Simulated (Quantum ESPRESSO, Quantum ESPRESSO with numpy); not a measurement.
## Strain and the band edges of KF (Carobbiite)

What does a small strain do to the gap and valleys of KF (Carobbiite)?

Method: DFT PBEsol, scalar-relativistic, plane waves, PseudoDojo norm-conserving pseudopotentials, in Quantum ESPRESSO 7.5.

Most raw output is cut from this account.

## 1. The starting structure

The structure is cubic, space group Fm-3m (No. 225). Conventional cell: a = 5.344 Å, b = 5.344 Å, c = 5.344 Å, α = 90.00°, β = 90.00°, γ = 90.00°. K has 6 F at 2.67 Å nearest. Nearest to F lie 6 K at 2.67 Å. Farther neighbours and most contacts between anions are not listed.

## 2. Ground state

The self-consistent density of the unstrained cell, on which its band runs build.

File scf.in:

```
 &control
    calculation='scf',
    prefix='x',
    outdir='./tmp',
    pseudo_dir='./pseudo',
    tprnfor=.true.,
    tstress=.true.,
 /
 &system
    ibrav=0,
    nat=2,
    ntyp=2,
    ecutwfc=84.0,
    occupations='fixed',
    nbnd=10,
 /
 &electrons
    conv_thr=1.0d-12,
    mixing_beta=0.7,
    electron_maxstep=100,
 /
ATOMIC_SPECIES
 K      39.0983  K.upf
 F      18.9984  F.upf
CELL_PARAMETERS angstrom
     0.000000000    2.671850000    2.671850000
     2.671850000    0.000000000    2.671850000
     2.671850000    2.671850000    0.000000000
ATOMIC_POSITIONS crystal
 K      0.000000000   0.000000000   0.000000000
 F      0.500000000   0.500000000   0.500000000
K_POINTS automatic
 8 8 8 0 0 0
```

The run is started by

```bash
OMP_NUM_THREADS=1 mpirun -n 8 pw.x -nk 8 -in scf.in > scf.out
```

It took 5.8 s on 8 MPI ranks of Intel Xeon Platinum 8259CL at 2.50GHz (Skylake/Cascade Lake), shared host; peak memory 0.08 GiB.

This step gave:

- free energy: -1487.6487 eV
- energy per atom: -743.8244 eV
- volume per atom: 19.07 Å³
- pressure: -0.743 GPa
- gap on the ground-state mesh: 6.062 eV

At this level the gap is 6.06 eV on the k-mesh of the self-consistent run, which can miss the band edges.

## 3. Effective masses

The curvature is taken from levels at small steps around each extremum, in 13 directions and at two step lengths.

File bands.in:

```
 &control
  verbosity = 'high'
    calculation='bands',
    prefix='x',
    outdir='./tmp',
    pseudo_dir='./pseudo',
 /
 &system
  nbnd = 16
    ibrav=0,
    nat=2,
    ntyp=2,
    ecutwfc=84.0,
    occupations='fixed',
 /
 &electrons
  diago_full_acc = .true.
  diago_thr_init = 1.0d-9
    conv_thr=1.0d-12,
    mixing_beta=0.7,
    electron_maxstep=100,
 /
ATOMIC_SPECIES
 K      39.0983  K.upf
 F      18.9984  F.upf
CELL_PARAMETERS angstrom
     0.000000000    2.671850000    2.671850000
     2.671850000    0.000000000    2.671850000
     2.671850000    2.671850000    0.000000000
ATOMIC_POSITIONS crystal
 K      0.000000000   0.000000000   0.000000000
 F      0.500000000   0.500000000   0.500000000
K_POINTS crystal
 159
   0.000000000  0.000000000  0.000000000 1
   0.000000000  0.003401905  0.003401905 1
   0.003401905  0.000000000  0.003401905 1
   0.003401905  0.003401905  0.000000000 1
   0.002405510  0.002405510  0.004811020 1
  -0.002405510  0.002405510  0.000000000 1
   0.002405510  0.004811020  0.002405510 1
  -0.002405510  0.000000000  0.002405510 1
      [... 151 more points cut here ...]
```

The run is started by

```bash
OMP_NUM_THREADS=1 mpirun -n 8 pw.x -nk 8 -in bands.in > bands.out
```

Run time: 31 s. Hardware: 8 MPI ranks; peak memory 0.08 GiB.

This step gave:

| Property | Result |
| --- | --- |
| gap | 6.062 eV |
| least direct gap at the extrema | 6.062 eV |

Principal masses from central differences at 0.008 and 0.03 1/Å; none where several bands meet, where no mass tensor could be fitted or where the gap at the point is too small for a parabola; 0.04 and 0.08 1/Å away from Γ, extrapolated to zero step, since the plane-wave count jumps with k. Band extrema:

```csv
band,point,k1,k2,k3,valleys in the zone,degeneracy,E - E_VBM (eV),direct gap there (eV),m1 (m_e),m2 (m_e),m3 (m_e),DOS mass of one valley (m_e),conductivity mass (m_e),non-parabolicity (1/eV)
conduction,Γ,0,0,0,1,1,6.062,6.062,0.541,0.541,0.541,0.541,0.541,-
valence,Γ,0,0,0,1,3,0,6.062,-,-,-,-,-,-
valence,X,0,-0.5,-0.5,3,2,-0.0551,8.187,-,-,-,-,-,-
```

The refined gap is 6.062 eV, within a few meV of the value on the ground-state mesh. The valence top is threefold here, which spin–orbit coupling would split.

## 4. Ground state of the strained cell: uniform, +1 %

Uniform scaling of the cell gives the volume potentials and the stiffness against it.

The cell differs from the one that the last finished run ended in (a 3.779 → 3.816 Å, b 3.779 → 3.816 Å, c 3.779 → 3.816 Å).

scf.in: that of step 2 with these lines changed.

```diff
@@ -17,3 +17,3 @@
  &electrons
-    conv_thr=1.0d-12,
+    conv_thr=1.0d-10,
     mixing_beta=0.7,
@@ -25,5 +25,5 @@
 CELL_PARAMETERS angstrom
-     0.000000000    2.671850000    2.671850000
-     2.671850000    0.000000000    2.671850000
-     2.671850000    2.671850000    0.000000000
+     0.000000000    2.698568500    2.698568500
+     2.698568500    0.000000000    2.698568500
+     2.698568500    2.698568500    0.000000000
 ATOMIC_POSITIONS crystal
@@ -32,2 +32,2 @@
 K_POINTS automatic
- 8 8 8 0 0 0
+ 6 6 6 0 0 0
```

The run is started by

```bash
OMP_NUM_THREADS=1 mpirun -n 8 pw.x -nk 8 -in scf.in > scf.out
```

Elapsed: 9 s, on 8 MPI ranks; peak memory 0.39 GiB; 51 s of CPU time.

The run ends at a pressure of -1.56 GPa.

## 5. Strained cell: uniform, +1 %

The levels at the band extrema in this cell.

File bands.in:

```
 &control
  verbosity = 'high'
    calculation='bands',
    prefix='x',
    outdir='./tmp',
    pseudo_dir='./pseudo',
 /
 &system
  nbnd = 16
    ibrav=0,
    nat=2,
    ntyp=2,
    ecutwfc=84.0,
    occupations='fixed',
 /
 &electrons
  diago_full_acc = .true.
  diago_thr_init = 1.0d-9
    conv_thr=1.0d-10,
    mixing_beta=0.7,
    electron_maxstep=100,
 /
ATOMIC_SPECIES
 K      39.0983  K.upf
 F      18.9984  F.upf
CELL_PARAMETERS angstrom
     0.000000000    2.698568500    2.698568500
     2.698568500    0.000000000    2.698568500
     2.698568500    2.698568500    0.000000000
ATOMIC_POSITIONS crystal
 K      0.000000000   0.000000000   0.000000000
 F      0.500000000   0.500000000   0.500000000
K_POINTS crystal
 2
   0.000000000  0.000000000  0.000000000 1
   0.000000000  0.000000000  0.000000000 1
```

The run is started by

```bash
OMP_NUM_THREADS=1 mpirun -n 8 pw.x -nk 8 -in bands.in > bands.out
```

Elapsed: 3.6 s, on 8 MPI ranks; peak memory 0.39 GiB; 19 s of CPU time.

From the highest filled level of the list; bands 1 to 8 are filled. Levels at the listed points:

```csv
k1,k2,k3,band 6 (eV),band 7 (eV),band 8 (eV),band 9 (eV),band 10 (eV),band 11 (eV)
0,0,0,0,0,0,5.916,10.57,10.57
0,0,0,0,0,0,5.916,10.57,10.57
```

## 6. Ground state of the strained cell: uniform, -1 %

The same strain reversed: the difference of the two runs gives the linear term.

The cell differs from the one that the last finished run ended in (a 3.816 → 3.741 Å, b 3.816 → 3.741 Å, c 3.816 → 3.741 Å).

scf.in: that of step 4 with these lines changed.

```diff
@@ -25,5 +25,5 @@
 CELL_PARAMETERS angstrom
-     0.000000000    2.698568500    2.698568500
-     2.698568500    0.000000000    2.698568500
-     2.698568500    2.698568500    0.000000000
+     0.000000000    2.645131500    2.645131500
+     2.645131500    0.000000000    2.645131500
+     2.645131500    2.645131500    0.000000000
 ATOMIC_POSITIONS crystal
```

The run is started by

```bash
OMP_NUM_THREADS=1 mpirun -n 8 pw.x -nk 8 -in scf.in > scf.out
```

The job ended after 6.3 s (8 MPI ranks; peak memory 0.39 GiB).

The run ends at a pressure of 0.22 GPa.

## 7. Strained cell: uniform, -1 %

bands.in: that of step 5 with these lines changed.

```diff
@@ -26,5 +26,5 @@
 CELL_PARAMETERS angstrom
-     0.000000000    2.698568500    2.698568500
-     2.698568500    0.000000000    2.698568500
-     2.698568500    2.698568500    0.000000000
+     0.000000000    2.645131500    2.645131500
+     2.645131500    0.000000000    2.645131500
+     2.645131500    2.645131500    0.000000000
 ATOMIC_POSITIONS crystal
```

The run is started by

```bash
OMP_NUM_THREADS=1 mpirun -n 8 pw.x -nk 8 -in bands.in > bands.out
```

The job ended after 3.6 s (8 MPI ranks; peak memory 0.39 GiB; 21 s of CPU time).

From the highest filled level of the list; bands 1 to 8 are filled. Levels at the listed points:

```csv
k1,k2,k3,band 6 (eV),band 7 (eV),band 8 (eV),band 9 (eV),band 10 (eV),band 11 (eV)
0,0,0,0,0,0,6.215,10.73,10.73
0,0,0,0,0,0,6.215,10.73,10.73
```

## 8. Ground state of the strained cell: along z, +1 %

A stretch along z lowers the symmetry: it can split degenerate edges and shift valleys on the z axis against those on x and y.

The cell differs from the one that the last finished run ended in (a 3.741 → 3.798 Å, b 3.741 → 3.798 Å, c 3.741 → 3.779 Å, γ 60.0 → 59.7°).

scf.in: that of step 6 with these lines changed.

```diff
@@ -25,5 +25,5 @@
 CELL_PARAMETERS angstrom
-     0.000000000    2.645131500    2.645131500
-     2.645131500    0.000000000    2.645131500
-     2.645131500    2.645131500    0.000000000
+     0.000000000    2.671850000    2.698568500
+     2.671850000    0.000000000    2.698568500
+     2.671850000    2.671850000    0.000000000
 ATOMIC_POSITIONS crystal
```

The run is started by

```bash
OMP_NUM_THREADS=1 mpirun -n 8 pw.x -nk 8 -in scf.in > scf.out
```

Run time: 11 s. Hardware: 8 MPI ranks; peak memory 0.39 GiB.

The run ends at a pressure of -1.02 GPa.

## 9. Strained cell: along z, +1 %

bands.in: that of step 7 with these lines changed.

```diff
@@ -26,5 +26,5 @@
 CELL_PARAMETERS angstrom
-     0.000000000    2.645131500    2.645131500
-     2.645131500    0.000000000    2.645131500
-     2.645131500    2.645131500    0.000000000
+     0.000000000    2.671850000    2.698568500
+     2.671850000    0.000000000    2.698568500
+     2.671850000    2.671850000    0.000000000
 ATOMIC_POSITIONS crystal
```

The run is started by

```bash
OMP_NUM_THREADS=1 mpirun -n 8 pw.x -nk 8 -in bands.in > bands.out
```

Run time: 3.8 s. Hardware: 8 MPI ranks; peak memory 0.39 GiB; 20 s of CPU time.

From the highest filled level of the list; bands 1 to 8 are filled. Levels at the listed points:

```csv
k1,k2,k3,band 6 (eV),band 7 (eV),band 8 (eV),band 9 (eV),band 10 (eV),band 11 (eV)
0,0,0,-0.0138,0,0,6.008,10.58,10.64
0,0,0,-0.0138,0,0,6.008,10.58,10.64
```

## 10. Ground state of the strained cell: along z, -1 %

The cell differs from the one that the last finished run ended in (a 3.798 → 3.760 Å, b 3.798 → 3.760 Å, α 60.2 → 59.8°, β 60.2 → 59.8°, γ 59.7 → 60.3°).

scf.in: that of step 8 with these lines changed.

```diff
@@ -25,4 +25,4 @@
 CELL_PARAMETERS angstrom
-     0.000000000    2.671850000    2.698568500
-     2.671850000    0.000000000    2.698568500
+     0.000000000    2.671850000    2.645131500
+     2.671850000    0.000000000    2.645131500
      2.671850000    2.671850000    0.000000000
```

The run is started by

```bash
OMP_NUM_THREADS=1 mpirun -n 8 pw.x -nk 8 -in scf.in > scf.out
```

The job ended after 8.7 s (8 MPI ranks; peak memory 0.39 GiB; 60 s of CPU time).

The run ends at a pressure of -0.43 GPa.

## 11. Strained cell: along z, -1 %

bands.in: that of step 9 with these lines changed.

```diff
@@ -26,4 +26,4 @@
 CELL_PARAMETERS angstrom
-     0.000000000    2.671850000    2.698568500
-     2.671850000    0.000000000    2.698568500
+     0.000000000    2.671850000    2.645131500
+     2.671850000    0.000000000    2.645131500
      2.671850000    2.671850000    0.000000000
```

The run is started by

```bash
OMP_NUM_THREADS=1 mpirun -n 8 pw.x -nk 8 -in bands.in > bands.out
```

It took 4.7 s on 8 MPI ranks; peak memory 0.39 GiB; 28 s of CPU time.

From the highest filled level of the list; bands 1 to 8 are filled. Levels at the listed points:

```csv
k1,k2,k3,band 6 (eV),band 7 (eV),band 8 (eV),band 9 (eV),band 10 (eV),band 11 (eV)
0,0,0,-0.016,-0.016,0,6.101,10.65,10.65
0,0,0,-0.016,-0.016,0,6.101,10.65,10.65
```

## 12. Ground state of the strained cell: shear along [111], +1 %

A shear along [111] gives the trigonal potential and C44.

The cell differs from the one that the last finished run ended in (a 3.760 → 3.817 Å, b 3.760 → 3.817 Å, c 3.779 → 3.817 Å, α 59.8 → 58.7°, β 59.8 → 58.7°, γ 60.3 → 58.7°).

scf.in: that of step 10 with these lines changed.

```diff
@@ -25,5 +25,5 @@
 CELL_PARAMETERS angstrom
-     0.000000000    2.671850000    2.645131500
-     2.671850000    0.000000000    2.645131500
-     2.671850000    2.671850000    0.000000000
+     0.053437000    2.698568500    2.698568500
+     2.698568500    0.053437000    2.698568500
+     2.698568500    2.698568500    0.053437000
 ATOMIC_POSITIONS crystal
```

The run is started by

```bash
OMP_NUM_THREADS=1 mpirun -n 8 pw.x -nk 8 -in scf.in > scf.out
```

Elapsed: 11 s, on 8 MPI ranks; peak memory 0.39 GiB; 74 s of CPU time.

The run ends at a pressure of -0.75 GPa.

## 13. Strained cell: shear along [111], +1 %

bands.in: that of step 11 with these lines changed.

```diff
@@ -26,5 +26,5 @@
 CELL_PARAMETERS angstrom
-     0.000000000    2.671850000    2.645131500
-     2.671850000    0.000000000    2.645131500
-     2.671850000    2.671850000    0.000000000
+     0.053437000    2.698568500    2.698568500
+     2.698568500    0.053437000    2.698568500
+     2.698568500    2.698568500    0.053437000
 ATOMIC_POSITIONS crystal
```

The run is started by

```bash
OMP_NUM_THREADS=1 mpirun -n 8 pw.x -nk 8 -in bands.in > bands.out
```

Wall time 2.8 s (8 MPI ranks); peak memory 0.39 GiB; 17 s of CPU time.

From the highest filled level of the list; bands 1 to 8 are filled. Levels at the listed points:

```csv
k1,k2,k3,band 6 (eV),band 7 (eV),band 8 (eV),band 9 (eV),band 10 (eV),band 11 (eV)
0,0,0,-0.031,0,0,6.049,10.44,10.73
0,0,0,-0.031,0,0,6.049,10.44,10.73
```

## 14. Ground state of the strained cell: shear along [111], -1 %

The cell differs from the one that the last finished run ended in (a 3.817 → 3.741 Å, b 3.817 → 3.741 Å, c 3.817 → 3.741 Å, α 58.7 → 61.3°, β 58.7 → 61.3°, γ 58.7 → 61.3°).

scf.in: that of step 12 with these lines changed.

```diff
@@ -25,5 +25,5 @@
 CELL_PARAMETERS angstrom
-     0.053437000    2.698568500    2.698568500
-     2.698568500    0.053437000    2.698568500
-     2.698568500    2.698568500    0.053437000
+    -0.053437000    2.645131500    2.645131500
+     2.645131500   -0.053437000    2.645131500
+     2.645131500    2.645131500   -0.053437000
 ATOMIC_POSITIONS crystal
```

The run is started by

```bash
OMP_NUM_THREADS=1 mpirun -n 8 pw.x -nk 8 -in scf.in > scf.out
```

Wall time 8.4 s (8 MPI ranks); peak memory 0.39 GiB; 64 s of CPU time.

The run ends at a pressure of -0.75 GPa.

## 15. Strained cell: shear along [111], -1 %

bands.in: that of step 13 with these lines changed.

```diff
@@ -26,5 +26,5 @@
 CELL_PARAMETERS angstrom
-     0.053437000    2.698568500    2.698568500
-     2.698568500    0.053437000    2.698568500
-     2.698568500    2.698568500    0.053437000
+    -0.053437000    2.645131500    2.645131500
+     2.645131500   -0.053437000    2.645131500
+     2.645131500    2.645131500   -0.053437000
 ATOMIC_POSITIONS crystal
```

The run is started by

```bash
OMP_NUM_THREADS=1 mpirun -n 8 pw.x -nk 8 -in bands.in > bands.out
```

Elapsed: 2.5 s, on 8 MPI ranks; peak memory 0.39 GiB.

From the highest filled level of the list; bands 1 to 8 are filled. Levels at the listed points:

```csv
k1,k2,k3,band 6 (eV),band 7 (eV),band 8 (eV),band 9 (eV),band 10 (eV),band 11 (eV)
0,0,0,-0.0288,-0.0288,0,6.04,10.52,10.52
0,0,0,-0.0288,-0.0288,0,6.04,10.52,10.52
```

## 16. Deformation potentials

Levels of different cells share no zero. Differences between bands need none; single edges are taken against the potential at the nuclei and a deep semicore band.

This step: DFT PBEsol, scalar-relativistic, plane waves, PseudoDojo norm-conserving pseudopotentials (Quantum ESPRESSO with numpy post-processing).

Numbers from this step:

```yaml
bulk_modulus: 29.7 GPa
conduction_volume_potential: -1.727 eV, from the deepest semicore band
valence_volume_potential: 3.26 eV, from the deepest semicore band
c11: 61.6 GPa
c12: 13.6 GPa
c44: 14 GPa
shear_deformation_potential_b: -0.496 eV (Bir-Pikus, valence band at Γ)
shear_deformation_potential_d: -0.576 eV (Bir-Pikus, valence band at Γ)
effective_acoustic_potentials: 1.73, 3.44 eV, electrons and holes, as the scattering model takes them: the volume part, with a shear part where a uniaxial potential or b and d were obtained; below cubic symmetry the r.m.s. over the strain directions that were run, each counted once
volume_deformation_potential_of_the_gap: -4.987 eV, dE_gap/dlnV
pressure_coefficient_of_the_gap: 168 meV/GPa
```

Central differences at +-0.01; hydro per unit volume strain; trig: xy = yz = xz; mean over a degenerate set; potential at the nuclei: smooth potential under a Gaussian of 0.2 Å, mean over atoms; neither reference gives absolute potentials. Deformation, by row:

```csv
strain,band,point,kx (Å⁻¹),ky (Å⁻¹),kz (Å⁻¹),"dE/d(strain), from the electrostatic potential at the nuclei (eV)",the same from the deepest semicore band (eV),lowest branch less the mean (eV),highest branch less the mean (eV)
hydro,conduction,Γ,0,0,0,-3.12,-1.727,-,-
hydro,valence,Γ,0,0,0,1.867,3.26,0,0
zz,conduction,Γ,0,0,0,-3.117,-1.721,-,-
zz,valence,Γ,0,0,0,1.866,3.262,-0.991,0.496
trig,conduction,Γ,0,0,0,-0.01,-0.002,-,-
trig,valence,Γ,0,0,0,0.005,0.013,-1.995,0.997
```

One per cent more volume, by uniform scaling, moves the gap of 6.06 eV by -50 meV.

## 17. Results

| Quantity | Value |
| --- | --- |
| bulk modulus | 29.7 GPa |
| conduction volume potential | -1.727 eV, from the deepest semicore band |
| valence volume potential | 3.26 eV, from the deepest semicore band |
| C11 | 61.6 GPa |
| C12 | 13.6 GPa |
| C44 | 14 GPa |
| shear deformation potential b | -0.496 eV (Bir-Pikus, valence band at Γ) |
| shear deformation potential d | -0.576 eV (Bir-Pikus, valence band at Γ) |
| effective acoustic potentials | 1.73, 3.44 eV, electrons and holes, as the scattering model takes them: the volume part, with a shear part where a uniaxial potential or b and d were obtained; below cubic symmetry the r.m.s. over the strain directions that were run, each counted once |
| volume deformation potential of the gap | -4.987 eV, dE_gap/dlnV |
| pressure coefficient of the gap | 168 meV/GPa |

In words: The gap changes by -4.99 eV per unit of uniform volume strain, and by 168 meV per GPa of hydrostatic pressure. Uniform shrinking of the cell opens the gap. Differences between bands need no reference. Shifts of a single edge depend on the reference, and neither one used here is absolute. Without spin–orbit coupling the valence top is threefold; the coupling would split off one band and change the heavy-hole masses.

[Launcher and loader lines and one remark on files are left out of these logs.]

[Logs are printed without paths, hosts, clocks, repeated set-up lines and the standing remarks that a program may print on its own settings, such as how far it seeks lower states.]

[Hosts, paths, dates, database ids (printed as entryN), source tags and the programs' standing remarks are cut or masked in the printed files.]
